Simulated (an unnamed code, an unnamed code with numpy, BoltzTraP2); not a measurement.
**What limits the mobility in SiC (Moissanite 3C)**

Estimate the carrier mobilities of SiC (Moissanite 3C) from masses, dielectric constants, phonons and deformation potentials. The cell was relaxed beforehand at this level; its volume lies 2.0 % under that of the starting entry.

Method: DFT LDA, scalar-relativistic, plane waves, PAW, in the unnamed code.

Experimental background.

For SiC, 3C polytype (zincblende) (single crystals from silicon oxide and carbon black reaction at 2800 K, annealed in air), “On melting of silicon carbide under pressure” (2012, arxiv:1210.3244) quotes earlier work: lattice constant a (a of cubic 3C-SiC starting crystals) 4.357 Å [Starting-material characterisation; no method, uncertainty or temperature given].

“Infrared properties of SiC particles” (1999, arxiv:astro-ph/9903031) quotes from earlier work for SiC, 3C (beta, cubic zinc blende) (literature average; scatter up to 0.2): ε∞ (high-frequency dielectric constant) 6.49 [average of published experimental values; polytype label garbled in the row, 3C inferred …].

For SiC, beta-SiC (3C, zinc blende) (near-stoichiometric polycrystalline SiC fibers (Hi-S, SA, Sylramic; C/Si below 1.1), cross sections, 300 K), “Non-Destructive Mechanical Characterization of Sic Fibers by Raman Spectroscopy” (2007, arxiv:cond-mat/0701342) gives, by micro-Raman backscattering, 514.5 nm: Raman mode (TO at Gamma (degenerate TO1/TO2), approximate peak position) about 796 cm⁻¹ [polymer-derived SiC fibers with excess carbon and stacking disorder; satellite line near …].

“Optical properties of silicon carbide for astrophysical applications I. New laboratory infrared reflectance spectra and optical constants” (2008, arxiv:0803.1210) reports for SiC, 3C (zinc blende), by FTIR reflectance, classical dispersion analysis (high-purity CVD 3C-SiC wafer, 292 K): infrared mode (TO at Gamma) about 797.5 cm⁻¹ [TO position from reflectance band and dispersion fit; imperfect surface polish].

Report form: the programs' logs are mostly left out.

**1. Starting point**

It takes space group F-43m (No. 216, cubic). Conventional cell: a = 4.329 Å, b = 4.329 Å, c = 4.329 Å, α = 90.00°, β = 90.00°, γ = 90.00°. Nearest to Si lie 4 C at 1.87 Å. Nearest to C lie 4 Si at 1.87 Å. Farther neighbours are not listed.

**2. Tight relaxation**

The runs that follow take small differences, which need a base closer to rest than an ordinary relaxation gives.

input.yaml reads:

```yaml
crystal:
  lattice:
    - [0.0, 2.1644841104, 2.1644841104]
    - [2.1644841104, 0.0, 2.1644841104]
    - [2.1644841104, 2.1644841104, 0.0]
  atoms:
    - { symbol: Si, position: [0.0, 0.0, 0.0] }
    - { symbol: C, position: [0.75, 0.75, 0.75] }
kpoints:
  mp_grid: { grid: [10, 10, 10] }
hamiltonian:
  xc: lda
scf:
  occupations: { method: fixed }
output:
  forces: true
  stress: true
  eigenvalues: true
relax:
  adjacent_minimum: "off"
  f_tol: 0.001
  max_steps: 60
  cell: { stress_tol: 0.01 }
```

Run with:

```console
$ dft run input.yaml --threads 2 --pin off --max-ram 5120MiB --backend cpu --events-out ev --progress --plain --runs-dir out
```

It took 1.1 s on 2 threads of Arm Neoverse V2, shared host; peak memory 0.26 GiB.

Little changed from the start: no atom moved by 0.005 Å and no cell edge by 0.1 %.

Numbers from this step:

```yaml
free_energy: -852.2006 eV
pressure: 2.26e-4 GPa
energy_per_atom: -426.1003 eV
volume_per_atom: 10.14 Å³
vbm_k: 0, 0, 0
cbm_k: 0, -0.5, -0.5
gap_on_the_ground_state_mesh: 1.300 eV
direct_gap_on_the_ground_state_mesh: 4.532 eV
```

**3. Curvature at the band edges**

The curvature is taken from levels at small steps around each extremum, in 13 directions and at two step lengths.

input.yaml, the sections that differ from step 2:

```yaml
scf:
  occupations: { method: gaussian, width: 0.01 }
  n_extra_bands: 8
output:
  eigenvalues: true
  eigenstates:
    kpoints:
      - [0.0, -0.5, -0.5]
      - [0.0, -0.497244093, -0.497244093]
      - [0.002755907, -0.5, -0.497244093]
      - [0.002755907, -0.497244093, -0.5]
      - [0.00194872, -0.49805128, -0.496102559]
      - [-0.00194872, -0.49805128, -0.5]
      - [0.00194872, -0.496102559, -0.49805128]
      - [-0.00194872, -0.5, -0.49805128]
      [... 98 more points cut here ...]
checkpoint:
  read: start.run
  write: ck
  compress: false
  write_wavefunctions: false
  write_every: 100000
# crystal, kpoints, hamiltonian: as in step 2
# relax: removed
```

Elapsed: 1.4 s, on 2 threads; peak memory 0.25 GiB; 2.6 s of CPU time.

Numbers from this step:

- gap: 1.300 eV
- least direct gap at the extrema: 4.532 eV

Principal masses from central differences at 0.008 and 0.03 1/Å; none where several bands meet, where no mass tensor could be fitted or where the gap at the point is too small for a parabola. Band extrema:

| band | point | k1 | k2 | k3 | valleys in the zone | degeneracy | E - E_VBM (eV) | direct gap there (eV) | m1 (m_e) | m2 (m_e) | m3 (m_e) | DOS mass of one valley (m_e) | conductivity mass (m_e) | non-parabolicity (1/eV) |
| --- | --- | --- | --- | --- | --- | --- | --- | --- | --- | --- | --- | --- | --- | --- |
| conduction | X | 0 | -0.5 | -0.5 | 3 | 1 | 1.3 | 4.532 | 0.226 | 0.226 | 0.676 | 0.325 | 0.29 | - |
| valence | Γ | 0 | 0 | 0 | 1 | 3 | 0 | 6.503 | - | - | - | - | - | - |

The refined gap is 1.300 eV, within a few meV of the value on the ground-state mesh. The valence top is threefold here, which spin–orbit coupling would split.

**4. Deformation potentials**

Levels of different cells share no zero. Differences between bands need none; single edges are taken against the potential at the nuclei.

This step: DFT LDA, scalar-relativistic, plane waves, PAW (unnamed code with numpy post-processing).

Numbers from this step:

```
bulk modulus                            : 230.1 GPa
conduction volume potential             : 4.355 eV, from the electrostatic potential at the nuclei
valence volume potential                : 3.487 eV, from the electrostatic potential at the nuclei
C11                                     : 403.7 GPa
C12                                     : 143 GPa
C44                                     : 252.2 GPa
shear deformation potential b           : -2.281 eV (Bir-Pikus, valence band at Γ)
shear deformation potential d           : -5.856 eV (Bir-Pikus, valence band at Γ)
Ξu of the X valleys                     : 9.334 eV, Herring-Vogt Xi_u of that conduction valley
effective acoustic potentials           : 7.44, 8.2 eV, electrons and holes, as the scattering model takes them: the volume part, with a shear part where a uniaxial potential or b and d were obtained; below cubic symmetry the r.m.s. over the strain directions that were run, each counted once
volume deformation potential of the gap : 0.868 eV, dE_gap/dlnV
pressure coefficient of the gap         : -3.8 meV/GPa
```

Central differences at +-0.005; hydro per unit volume strain; trig: xy = yz = xz; mean over a degenerate set; potential at the nuclei: smooth potential under a Gaussian of 0.2 Å, mean over atoms; neither reference gives absolute potentials. Deformation, by row:

| strain | band | point | kx (Å⁻¹) | ky (Å⁻¹) | kz (Å⁻¹) | dE/d(strain), from the electrostatic potential at the nuclei (eV) | the same from the deepest semicore band (eV) | lowest branch less the mean (eV) | highest branch less the mean (eV) |
| --- | --- | --- | --- | --- | --- | --- | --- | --- | --- |
| hydro | conduction | X | -1.451 | 0 | 0 | 4.355 | - | - | - |
| hydro | valence | Γ | 0 | 0 | 0 | 3.487 | - | 0 | 0 |
| zz | conduction | X | -1.451 | 0 | 0 | 1.244 | - | - | - |
| zz | conduction | X | 0 | 0 | -1.451 | 10.58 | - | - | - |
| zz | valence | Γ | 0 | 0 | 0 | 3.486 | - | -4.561 | 2.281 |
| trig | conduction | X | -1.451 | 0 | 0 | 0.017 | - | - | - |
| trig | valence | Γ | 0 | 0 | 0 | -0.001 | - | -20.29 | 10.14 |

One per cent more volume, by uniform scaling, moves the gap of 1.30 eV by +9 meV.

**5. Zone-centre phonons and dielectric response**

The response to fields and displacements at Γ gives ε∞, the Born charges and the optical modes.

This step: DFT LDA, scalar-relativistic, plane waves, PAW (unnamed code).

input.yaml, the sections that differ from step 3:

```yaml
scf:
  occupations: { method: fixed }
output:
  eigenvalues: true
phonons:
  method: dfpt
  dielectric: true
  rigid_motions: translations
# crystal, kpoints, hamiltonian: as in step 3
# checkpoint: removed
```

The job ended after 10 s (2 threads; peak memory 0.41 GiB; 20 s of CPU time).

This step gave:

```
Γ frequencies : 0, 0, 0, 797.6, 797.6, 797.6 cm⁻¹ (negative: imaginary), no LO-TO term
point group   : -43m
```

ε∞:

```
6.92 0.00 0.00
0.00 6.92 0.00
0.00 0.00 6.92
```

ε₀ (ions relaxed, fixed cell):

```
10.30  0.00  0.00
 0.00 10.30  0.00
 0.00  0.00 10.30
```

Born charge (rows field, columns displacement) (e), principal values of the symmetric part by kind of site:

| atom | atoms with these values | low | middle | high | mean |
| --- | --- | --- | --- | --- | --- |
| Si1 | 1 | 2.73 | 2.73 | 2.73 | 2.73 |
| C2 | 1 | -2.73 | -2.73 | -2.73 | -2.73 |

In full for Si1:

```
2.73 0.00 0.00
0.00 2.73 0.00
0.00 0.00 2.73
```

Transverse modes. Lines of the infrared spectrum (strongest = 100):

| position (cm⁻¹) | label | IR intensity ((D/A)^2/amu), degenerate modes summed, relative |
| --- | --- | --- |
| 798 | T2 | 100 |

No LO-TO term; unit eigenvectors of the mass-weighted matrix. The modes at Γ (shares of kinetic energy by element, %):

| mode | frequency (cm⁻¹) | symmetry | Si % | C % |
| --- | --- | --- | --- | --- |
| 1 | 0.0 | T2 | 70 | 30 |
| 2 | 0.0 | T2 | 70 | 30 |
| 3 | 0.0 | T2 | 70 | 30 |
| 4 | 797.6 | T2 | 30 | 70 |
| 5 | 797.6 | T2 | 30 | 70 |
| 6 | 797.6 | T2 | 30 | 70 |

Displacements in mode 6 (797.6 cm⁻¹), the largest set to 1:
```
Si1  0.00 -0.43  0.00
C2   0.00  1.00  0.00
```

The ions raise the dielectric constant from 6.92 to 10.3, as means over the axes. At Γ itself the modes leave out the LO-TO term; with it the longitudinal polar modes lie above their transverse partners.

**6. Models fed with these numbers**

The masses and dielectric data now enter closed formulas: Feynman's polaron for polar coupling, and, with the potentials and the stiffness, relaxation times for acoustic, polar and impurity scattering.

This step: DFT LDA, scalar-relativistic, plane waves, PAW (unnamed code with numpy post-processing).

This step gave:

- electron hydrogenic level: 37.2 meV, effective-mass donor or acceptor, conductivity mass and static constant
- electron bohr radius: 18.8 Å
- hole hydrogenic level: 73.8 meV, effective-mass donor or acceptor, conductivity mass and static constant
- hole bohr radius: 9.47 Å
- Fröhlich estimate of the gap shift: -112.6 meV, zero-point, weak-coupling estimate
- Wannier exciton binding: 54.8, 24.7 meV, with eps_inf and with eps_static

Parabolic valleys; elastic rates added, polar scattering with in-scattering (Rode's ladder). Electrons at 300 K, model:

| n = N_ionised (cm^-3) | mobility (cm²/Vs) | \|S\| (uV/K) | conductivity (S/cm) | power factor (uW/cm K²) |
| --- | --- | --- | --- | --- |
| 1.00e15 | 3810 | 1008 | 0.611 | 0.621 |
| 1.00e16 | 3270 | 820 | 5.24 | 3.53 |
| 1.00e17 | 1970 | 643 | 31.6 | 13.1 |
| 1.00e18 | 753 | 461 | 121 | 25.7 |
| 1.00e19 | 324 | 257 | 520 | 34.4 |
| 1.00e20 | 176 | 89 | 2830 | 22.6 |

Parabolic valleys; elastic rates added, polar scattering with in-scattering (Rode's ladder). Holes at 300 K, model:

| n = N_ionised (cm^-3) | mobility (cm²/Vs) | \|S\| (uV/K) | conductivity (S/cm) | power factor (uW/cm K²) |
| --- | --- | --- | --- | --- |
| 1.00e15 | 285 | 1203 | 0.0457 | 0.0661 |
| 1.00e16 | 277 | 1007 | 0.444 | 0.451 |
| 1.00e17 | 245 | 819 | 3.93 | 2.64 |
| 1.00e18 | 170 | 641 | 27.3 | 11.2 |
| 1.00e19 | 88.9 | 461 | 142 | 30.3 |
| 1.00e20 | 59 | 253 | 945 | 60.6 |

Isotropic Froehlich model, one effective LO mode; binding, v, w, mass and radius near 0 K, while the mobility takes v and w at 300 K. Polarons, by row:

| carrier | Froehlich alpha | alpha hw (meV) | Feynman binding energy (meV) | v | w | model mass v²/w² (band masses) | radius (Å) | Hellwarth mobility at 300 K (cm²/Vs) |
| --- | --- | --- | --- | --- | --- | --- | --- | --- |
| electron | 0.287 | 34.6 | 34.9 | 2.98 | 2.91 | 1.05 | 47.2 | 1610 |
| hole | 0.646 | 78 | 79 | 3.02 | 2.86 | 1.11 | 13.9 | 335 |

300 K, model. The mobility by carriers; values in cm²/Vs:

| carriers (cm^-3) | electron, mobility | hole, mobility |
| --- | --- | --- |
| 1.0e15 | 3810 | 285 |
| 1.0e16 | 3270 | 277 |
| 1.0e17 | 1970 | 245 |
| 1.0e18 | 753 | 170 |
| 1.0e19 | 324 | 88.9 |
| 1.0e20 | 176 | 59 |

Models at n = N_ionised = 1e16 cm^-3; no intervalley or optical deformation scattering. The electron mobility by temperature; values in cm²/Vs:

| temperature (K) | Hellwarth polaron | acoustic | polar optical | impurity | total |
| --- | --- | --- | --- | --- | --- |
| 100 | 6.7e6 | 53500 | 7.6e7 | 13300 | 8680 |
| 150 | 92200 | 29100 | 7.4e5 | 21000 | 8970 |
| 200 | 11600 | 18900 | 74000 | 29500 | 7470 |
| 300 | 1610 | 10300 | 7010 | 48300 | 3270 |
| 400 | 631 | 6690 | 2010 | 68900 | 1390 |
| 500 | 367 | 4790 | 907 | 91100 | 717 |
| 700 | 200 | 2890 | 348 | 1.4e5 | 303 |

Models at n = N_ionised = 1e16 cm^-3; no intervalley or optical deformation scattering. Hole mobility against temperature; values in cm²/Vs:

| temperature (K) | Hellwarth polaron | acoustic | polar optical | impurity | total |
| --- | --- | --- | --- | --- | --- |
| 100 | 1.4e6 | 1940 | 1.7e7 | 11400 | 1310 |
| 150 | 19200 | 1060 | 1.7e5 | 18700 | 860 |
| 200 | 2430 | 685 | 16600 | 26800 | 583 |
| 300 | 335 | 373 | 1570 | 44800 | 277 |
| 400 | 131 | 242 | 449 | 64900 | 146 |
| 500 | 76.2 | 173 | 203 | 86600 | 87.3 |
| 700 | 41.6 | 105 | 77.8 | 1.3e5 | 42.8 |

Formulas: α = (e²/4πε₀ħ)(1/ε∞ − 1/ε₀)√(m/2ħω) with the density-of-states mass of one valley; Feynman's variational v and w at temperature (Ōsaka), with Hellwarth's mobility on the conductivity mass; acoustic rate ∝ D² kT g(E)/C; Brooks–Herring impurities; elastic rates added at each energy, and the polar term solved with its in-scattering on Rode's ladder of energies E ± ħω; hydrogenic level 13.6 eV · m/ε₀² on the conductivity mass. The relaxation-time rows were computed again from the same inputs, since a first pass had left out the in-scattering and read low.

The models took:

| Item | Value |
| --- | --- |
| masses from | DFT LDA, scalar-relativistic, plane waves, PAW  |
| coupling from | DFT LDA, scalar-relativistic, plane waves, PAW  |
| ε∞ | 6.922  |
| ε static | 10.3  |
| LO energy | 120.6 meV, effective (Hellwarth-Biaggio B) |
| longitudinal modulus | 501.2 GPa |
| potential reference | electrostatic potential at the nuclei  |
| electron DOS mass | 0.325 m_e, one valley and band |
| electron conductivity mass | 0.29 m_e |
| electron valleys or bands | 3  |
| electron deformation potential | 7.44 eV (0.5 at least) |
| hole DOS mass | 1.65 m_e, one valley and band |
| hole conductivity mass | 0.576 m_e |
| hole valleys or bands | 3  |
| hole deformation potential | 8.2 eV (0.5 at least) |

**7. Summary of results**

```
electron polaron                           : α = 0.287, binding 34.9 meV, Hellwarth mobility (polar modes) 1610 cm²/Vs at 300 K
hole polaron                               : α = 0.646, binding 79 meV, Hellwarth mobility (polar modes) 335 cm²/Vs at 300 K
electron mobility, model, 300 K, 1e17 cm⁻³ : 1970 cm²/Vs
hole mobility, model, 300 K, 1e17 cm⁻³     : 245 cm²/Vs
electron hydrogenic level                  : 37.2 meV, effective-mass donor or acceptor, conductivity mass and static constant
electron bohr radius                       : 18.8 Å
hole hydrogenic level                      : 73.8 meV, effective-mass donor or acceptor, conductivity mass and static constant
hole bohr radius                           : 9.47 Å
Fröhlich estimate of the gap shift         : -112.6 meV, zero-point, weak-coupling estimate
Wannier exciton binding                    : 54.8, 24.7 meV, with eps_inf and with eps_static
```

What this shows: The relaxation-time mobilities include in-scattering, computed again from the inputs after a first pass without it. Both carriers couple weakly to the polar modes (α under 1), and a band picture holds. The continuum model cannot tell whether a carrier traps itself on a few atoms, as holes do in many halides and oxides. Two models stand side by side: the polaron model dresses the carrier and counts polar modes alone, while the relaxation-time model keeps the bare mass and adds acoustic and impurity scattering, so their mobilities need not agree. Hellwarth's formula also reads low where kT is well under the phonon energy, by about 3kT/2ħω. For electrons at 300 K and 1e16 cm⁻³ the polar optical scattering limits the model's mobility. For holes at 300 K and 1e16 cm⁻³ the acoustic scattering limits the model's mobility. These are closed-form models on parabolic, isotropic bands, good for trends. They leave out intervalley, optical deformation and piezoelectric scattering, so where polar coupling is weak the mobilities can be several times too high, for holes up to ten times. Semilocal functionals usually give gaps that are too small, and light masses that are too light along with them. Without spin–orbit coupling the valence top is threefold; the coupling would split off one band and change the heavy-hole masses.

Comparison with the measured values:

```
                                    quantity  measured             LDA
                      lattice constant a (Å)     4.357  4.329 (-0.6 %)
                     ε∞ (mean of the tensor)      6.49   6.92 (+6.7 %)
Raman mode, TO at Gamma (degenerate … (cm⁻¹)       796    798 (+0.2 %)
           infrared mode, TO at Gamma (cm⁻¹)     797.5    798 (+0.0 %)
```

Measured values from arxiv:1210.3244 (2012), arxiv:astro-ph/9903031 (1999), arxiv:cond-mat/0701342 (2007) and arxiv:0803.1210 (2008).

**Verdict.** The lattice constant a is off by -0.6 %: good agreement. The ε∞ is off by +6.7 %: good agreement. The Raman mode is off by +0.2 %: good agreement. The infrared mode matches within 0.05 %: good agreement. The grades are ours: good and fair within 0.7 and 1.5 % for the lattice constant a, 7 and 18 % for the ε∞, 3 and 7 % for the Raman mode and 3 and 7 % for the infrared mode. For lattice constants, Raman mode and infrared mode the calculation has a static lattice, without zero-point motion or thermal expansion (measured at up to 300 K).

[Launcher and loader lines and one remark on files are left out of these logs.]

[Logs are printed without paths, hosts, clocks, repeated set-up lines and the standing remarks that a program may print on its own settings, such as how far it seeks lower states.]

[Hosts, paths, dates, database ids (printed as entryN), source tags and the programs' standing remarks are cut or masked in the printed files.]
